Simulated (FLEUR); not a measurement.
# Collinear magnetic orders of CrSe2 with FLEUR

Aim: find out whether CrSe2 carries moments, and which collinear order costs least.

Main program and level: FLEUR MaX-R8.1; LDA (VWN) with U = 4.4 eV, J = 0.9 eV on Cr d; all-electron FLAPW, Dirac cores, scalar-relativistic bands.

## Step 1: The starting structure

Symmetry: P-3m1, No. 164, trigonal system. Conventional cell: a = 3.528 Å, b = 3.528 Å, c = 5.773 Å, α = 90.00°, β = 90.00°, γ = 120.00°. Nearest to Cr lie 6 Se at 2.49 Å. Nearest to Se lie 3 Cr at 2.49 Å. Farther neighbours and most contacts between anions are not listed.

The cell comes from a database of computed structures and need not be the stable phase.

## Step 2: Run 1 (ferro +)

The parallel start is the test of whether parallel moments hold. The U counters the self-interaction that shrinks the moments of a localised shell.

inpgen writes inp.xml from crystal.txt; cutoffs, mixing, functional, smearing and local orbitals are then set in the file. The k list default-1 (kpts.xml, not shown) is a Γ-centred 8×8×4 mesh; where the ranks do not divide the number of points, some are split in two of half the weight.

Input file inp.xml:

```
<?xml version="1.0" encoding="UTF-8" standalone="no"?>
<fleurInput fleurInputVersion="0.39">
   <comment>
      CrSe2
   </comment>
   <calculationSetup>
      <cutoffs Kmax="3.6" Gmax="10.8" GmaxXC="10.8" numbands="0"/>
      <scfLoop itmax="130" minDistance="0.0001" maxIterBroyd="15" imix="Anderson" alpha="0.05" precondParam="0.0" spinf="2.0" sdNocoIR="T"/>
      <coreElectrons ctail="T" frcor="F" kcrel="0" coretail_lmax="0"/>
      <xcFunctional name="vwn" relativisticCorrections="F"/>
      <magnetism jspins="2"/>
      <soc l_soc="F" theta="0.0" phi="0.0" spav="F"/>
      <expertModes spex="0" secvar="F"/>
      <geometryOptimization l_f="F" forcealpha="1.0" forcemix="BFGS" epsdisp="0.00001" epsforce="0.00001"/>
      <ldaU l_linMix="F" mixParam="0.05" spinf="1.0"/>
   </calculationSetup>
   <cell>
      <bzIntegration valenceElectrons="46.0" mode="hist" fermiSmearingEnergy="0.00110248">
         <kPointListSelection listName="default-1"/>
         <xi:include xmlns:xi="http://www.w3.org/2001/XInclude" href="kpts.xml"> </xi:include>
      </bzIntegration>
      <xi:include xmlns:xi="http://www.w3.org/2001/XInclude" href="sym.xml"> </xi:include>
      <bulkLattice scale="1.0">
         <bravaisMatrix>
            <row-1>    6.6670781183330181     0.0000000000188973     0.0000000000000000</row-1>
            <row-2>   -3.3335390591665091     5.7738590194852479     0.0000000000000000</row-2>
            <row-3>    0.0000000000000000     0.0000000000000000    10.9094396806507401</row-3>
         </bravaisMatrix>
      </bulkLattice>
   </cell>
   <atomSpecies>
      <species name="Chromium (3.000" element="Cr" atomicNumber="24">
         <mtSphere radius="2.29" gridPoints="757" logIncrement="0.016"/>
         <atomicCutoffs lmax="8" lnonsphr="6"/>
         <electronConfig flipSpins="F">
            <coreConfig>(1s1/2) (2s1/2) (2p1/2) (2p3/2)</coreConfig>
            <valenceConfig>(3s1/2) (3p1/2) (3p3/2) (4s1/2) (3d3/2) (3d5/2)</valenceConfig>
            <stateOccupation state="(4s1/2)" spinUp="0.5" spinDown="0.5"/>
            <stateOccupation state="(3d3/2)" spinUp="1.0" spinDown="1.0"/>
            <stateOccupation state="(3d5/2)" spinUp="3.0" spinDown="0.0"/>
         </electronConfig>
         <energyParameters s="4" p="4" d="3" f="4"/>
         <ldaU l="2" U="4.4" J="0.9" l_amf="F"/>
         <lo type="SCLO" l="0" n="3" eDeriv="0"/>
         <lo type="SCLO" l="1" n="3" eDeriv="0"/>
      </species>
      <species name="Selenium (Se)" element="Se" atomicNumber="34">
         <mtSphere radius="2.29" gridPoints="757" logIncrement="0.016"/>
         <atomicCutoffs lmax="8" lnonsphr="6"/>
         <electronConfig flipSpins="F">
            <coreConfig>(1s1/2) (2s1/2) (2p1/2) (2p3/2) (3s1/2) (3p1/2) (3p3/2)</coreConfig>
            <valenceConfig>(4s1/2) (3d3/2) (3d5/2) (4p1/2) (4p3/2)</valenceConfig>
            <stateOccupation state="(4p1/2)" spinUp="0.666667" spinDown="0.666667"/>
            <stateOccupation state="(4p3/2)" spinUp="1.333333" spinDown="1.333333"/>
         </electronConfig>
         <energyParameters s="4" p="4" d="3" f="4"/>
      </species>
   </atomSpecies>
   <atomGroups>
      <atomGroup species="Chromium (3.000">
         <relPos label="                   1">.0000000000 .0000000000 .0000000000</relPos>
         <force calculate="T" relaxXYZ="TTT"/>
      </atomGroup>
      <atomGroup species="Selenium (Se)">
         <relPos label="                   2">-1.000/3.000 1.000/3.000 -.2471489900</relPos>
         <relPos label="                   3">1.000/3.000 -1.000/3.000 .2471489900</relPos>
         <force calculate="T" relaxXYZ="TTT"/>
      </atomGroup>
   </atomGroups>
   <output dos="F" band="F" slice="F">
      <bandDOS minEnergy="-.5*Htr" maxEnergy="0.5*Htr" sigma="0.015" storeEVData="T"/>
      <plotting iplot="0" polar="F">
         <plot TwoD="T" vec1="  1.0  0.0  0.0" vec2="  0.0  1.0  0.0" vec3="  0.0  0.0  1.0" zero="  0.0  0.0  0.0" file="plot"/>
      </plotting>
      <moessbauerParams electricFieldGradient="F" isomerShift="F" coreHyperfine="F" valenceHyperfine="F"/>
   </output>
</fleurInput>
```

Input file crystal.txt:

```
CrSe2
&input film=F cartesian=F /
3.52806580358  0.00000000001  0.00000000000
-1.76403290179  3.05539461212  0.00000000000
0.00000000000  0.00000000000  5.77302686280
1.8897261246
1.0 1.0 1.0

3
24 0.00000000000  0.00000000000  0.00000000000 : 3.000
34 0.66666666667  0.33333333333  0.75285101000
34 0.33333333333  0.66666666667  0.24714899000

&kpt div1=8 div2=8 div3=4 gamma=T /
```

Run with:

```
$ OMP_NUM_THREADS=1 inpgen -f crystal.txt > inpgen.log  # inp.xml is then edited as shown
$ OMP_NUM_THREADS=1 mpirun -n 4 fleur_MPI > fleur.log
```

The log of the run:

```text
Welcome to FLEUR        (www.flapw.de)
      MaX-Release 8.1          (www.max-centre.eu)

 ========== k-point set info ==========
 Selected k-point list: default-1
 k-point list type: mesh
 0 x 0 x 0
 Number of k points: 36

 ------------Calculation Setup---------------------------
 Number of MPI-tasks      :            4
 Number of PE/node        :            4
 Number of OMP-threads    :            1
 k-points in parallel     :            4
 pe's per k-point         :            1
 No of k-point loops      :            9
 Eigenvalue solver        :       lapack
 Number of basis functions:          361
 Approximate size of matrices (H+S) per k-point:         0.002 GB
 --------------------------------------------------------
 no density matrix found ... skipping LDA+U
 Reset of history
 Iteration:     1   Distance:      23.33392400 me/bohr^3
 Iteration:     2   Distance:      19.90407558 me/bohr^3
 Iteration:     3   Distance:      11.64168289 me/bohr^3
 Iteration:     4   Distance:       9.64045948 me/bohr^3
 Iteration:     5   Distance:       8.07675552 me/bohr^3
 Iteration:     6   Distance:       3.32421522 me/bohr^3
 Iteration:     7   Distance:       3.51495248 me/bohr^3
 Iteration:     8   Distance:       2.38556385 me/bohr^3
 Iteration:     9   Distance:       1.05002882 me/bohr^3
 Iteration:    10   Distance:       0.57594940 me/bohr^3
 Iteration:    11   Distance:       0.27938837 me/bohr^3
 Iteration:    12   Distance:       0.09277744 me/bohr^3
 Iteration:    13   Distance:       0.10233845 me/bohr^3
 Iteration:    14   Distance:       0.02746433 me/bohr^3
 Iteration:    15   Distance:       0.02724933 me/bohr^3
 Iteration:    16   Distance:       0.02807682 me/bohr^3
 Iteration:    17   Distance:       0.02687538 me/bohr^3
 Iteration:    18   Distance:       0.00990697 me/bohr^3
 Iteration:    19   Distance:       0.00736068 me/bohr^3
 Iteration:    20   Distance:       0.00265647 me/bohr^3
 Iteration:    21   Distance:       0.00067147 me/bohr^3
 Iteration:    22   Distance:       0.00062063 me/bohr^3
 Iteration:    23   Distance:       0.00028807 me/bohr^3
 Iteration:    24   Distance:       0.00009868 me/bohr^3

 ********************************************************************
 Run finished successfully
 Stop message:
   all done
 ********************************************************************

--- out.xml (last complete iteration) ---
<iteration numberForCurrentRun="   24" overallNumber="   24">
         [... left out ...]
         <bandgap value="0.0431405174" units="eV"/>
         <sumValenceSingleParticleEnergies value="-42.9390322602" units="Htr"/>
         <FermiEnergy value="0.1989833114" units="Htr"/>
         <valenceDensity>
            <mtCharges spin="1">
               <mtCharge atomType="1" total="7.7133826" s="1.1381092" p="3.1300917" d="3.4306097" f="0.0120819"/>
               <mtCharge atomType="2" total="6.9974256" s="0.7845780" p="1.2009082" d="5.0038345" f="0.0060799"/>
            </mtCharges>
            <mtCharges spin="2">
               <mtCharge atomType="1" total="4.8170040" s="1.1107768" p="3.1162043" d="0.5737408" f="0.0133690"/>
               <mtCharge atomType="2" total="7.1769805" s="0.7861258" p="1.3869373" d="5.0008740" f="0.0023575"/>
            </mtCharges>
            <spinDependentCharge spin="1" total="24.3131330" interstitial="2.6048993" mtSpheres="21.7082337"/>
            <spinDependentCharge spin="2" total="21.6868670" interstitial="2.5159019" mtSpheres="19.1709650"/>
            <totalCharge value="46.0000000000"/>
         </valenceDensity>
         [... left out ...]
         <allElectronCharges>
            <spinDependentCharge spin="1" total="47.3131330" interstitial="2.6050191" mtSpheres="44.7081139"/>
            <spinDependentCharge spin="2" total="44.6868669" interstitial="2.5160225" mtSpheres="42.1708445"/>
            <totalCharge value="91.9999999849"/>
         </allElectronCharges>
         <magneticMomentsInMTSpheres units="muBohr">
            <globalMagMoment atomType="1" vec="0.00000   0.00000   2.89638"/>
            <localMagMoment atomType="1" vec="0.00000   0.00000   2.89638"/>
            <globalMagMoment atomType="2" vec="0.00000   0.00000  -0.17955"/>
            <localMagMoment atomType="2" vec="0.00000   0.00000  -0.17955"/>
         </magneticMomentsInMTSpheres>
         <moessbauerParams unitsHFF="kG" unitsIS="e/bohr^3" unitsEFG="Htr/bohr^2">
         </moessbauerParams>
         <totalEnergy value="    -5903.0026709498" units="Htr">
            <sumOfEigenvalues value="    -3419.8239632411">
               <coreElectrons value="-3376.8849309809"/>
               <valenceElectrons value="-42.9390322602"/>
            </sumOfEigenvalues>
            <densityCoulombPotentialIntegral value="-9161.9500229884"/>
            <densityEffectivePotentialIntegral value="-9448.7081655532"/>
            <chargeDenXCDenIntegral value="-216.5143502167"/>
            <FockExchangeEnergyValence value="0.0000000000"/>
            <FockExchangeEnergyCore value="0.0000000000"/>
            <atomTypeDependentContributions atomType="1">
               <electronNucleiInteractionDifferentMTs value="1247.5685694739"/>
               <MadelungTerm value="-9.4421897199"/>
            </atomTypeDependentContributions>
            <atomTypeDependentContributions atomType="2">
               <electronNucleiInteractionDifferentMTs value="5844.0551936129"/>
               <MadelungTerm value="-33.5138184008"/>
            </atomTypeDependentContributions>
            <dftUCorrection value="-0.1822596565"/>
            <tkbTimesEntropy value="0.0000736295"/>
            <freeEnergy value="-5903.0027445794"/>
            <extrapolationTo0K value="-5903.0027077646"/>
         </totalEnergy>
         <ldaUDensityMatrix>
            <densityMatrixFor spin="1" atomType="1" uIndex="1" l="2" U="4.40000000" J="0.90000000">
               (+0.72167,+0.00000) (+0.00000,+0.00000) (+0.00000,+0.00000) (+0.00000,-0.21579) (+0.00000,+0.00000)
               (+0.00000,+0.00000) (+0.55730,+0.00000) (+0.00000,+0.00000) (+0.00000,+0.00000) (+0.00000,+0.21579)
               (+0.00000,+0.00000) (+0.00000,+0.00000) (+0.87267,+0.00000) (+0.00000,+0.00000) (+0.00000,+0.00000)
               (+0.00000,+0.21579) (+0.00000,+0.00000) (+0.00000,+0.00000) (+0.55730,+0.00000) (+0.00000,+0.00000)
               (+0.00000,+0.00000) (+0.00000,-0.21579) (+0.00000,+0.00000) (+0.00000,+0.00000) (+0.72167,+0.00000)
            </densityMatrixFor>
            <densityMatrixFor spin="2" atomType="1" uIndex="1" l="2" U="4.40000000" J="0.90000000">
               (+0.10276,+0.00000) (+0.00000,+0.00000) (+0.00000,+0.00000) (+0.00000,+0.09006) (+0.00000,+0.00000)
               (+0.00000,+0.00000) (+0.16612,+0.00000) (+0.00000,+0.00000) (+0.00000,+0.00000) (+0.00000,-0.09006)
               (+0.00000,+0.00000) (+0.00000,+0.00000) (+0.03599,+0.00000) (+0.00000,+0.00000) (+0.00000,+0.00000)
               (+0.00000,-0.09006) (+0.00000,+0.00000) (+0.00000,+0.00000) (+0.16612,+0.00000) (+0.00000,+0.00000)
               (+0.00000,+0.00000) (+0.00000,+0.09006) (+0.00000,+0.00000) (+0.00000,+0.00000) (+0.10276,+0.00000)
            </densityMatrixFor>
         </ldaUDensityMatrix>
         <ldaUDensityMatrixConvergence>
            <distance spin="1" distance="0.000003"/>
            <distance spin="2" distance="0.000004"/>
         </ldaUDensityMatrixConvergence>
         <densityConvergence units="me/bohr^3">
            <chargeDensity spin="1" distance="0.0000612501"/>
            <chargeDensity spin="2" distance="0.0000465555"/>
            <overallChargeDensity distance="0.0000986756"/>
            <spinDensity distance="0.0000458377"/>
         </densityConvergence>
      </iteration>
```

It took 18 s on 4 MPI ranks of Intel Xeon 6975P-C (Granite Rapids), shared host; peak memory 0.25 GiB; 70 s of CPU time.

Spin moment in the muffin-tin sphere by atom:

```csv
atom,spin moment in the muffin-tin sphere (μB)
Cr1,2.90
Se2,-0.18
Se3,-0.18
```

Read from the output:

| Quantity | Value |
| --- | --- |
| free energy | -160628.8877 eV |
| program's band gap on this mesh (in a metal only a level spacing) | 0.04314 eV |
| magnetization | 2.626 μB |
| final state | ferromagnetic, with opposed induced moments |

After 24 cycles the largest moment stands at 2.90 μB.

(Continued in part 2 of 3.)

[Logs and program files are shortened in this print: banners, set-up blocks, solver, clock and traceback lines can be left out without a mark of their own.]

[Logs are printed without paths, hosts, clocks, repeated set-up lines and the standing remarks that a program may print on its own settings, such as how far it seeks lower states.]

[Hosts, paths, dates, database ids (printed as entryN), source tags and the programs' standing remarks are cut or masked in the printed files.]

[Where a cell is said to come from a database of computed structures, the database is the Materials Project.]
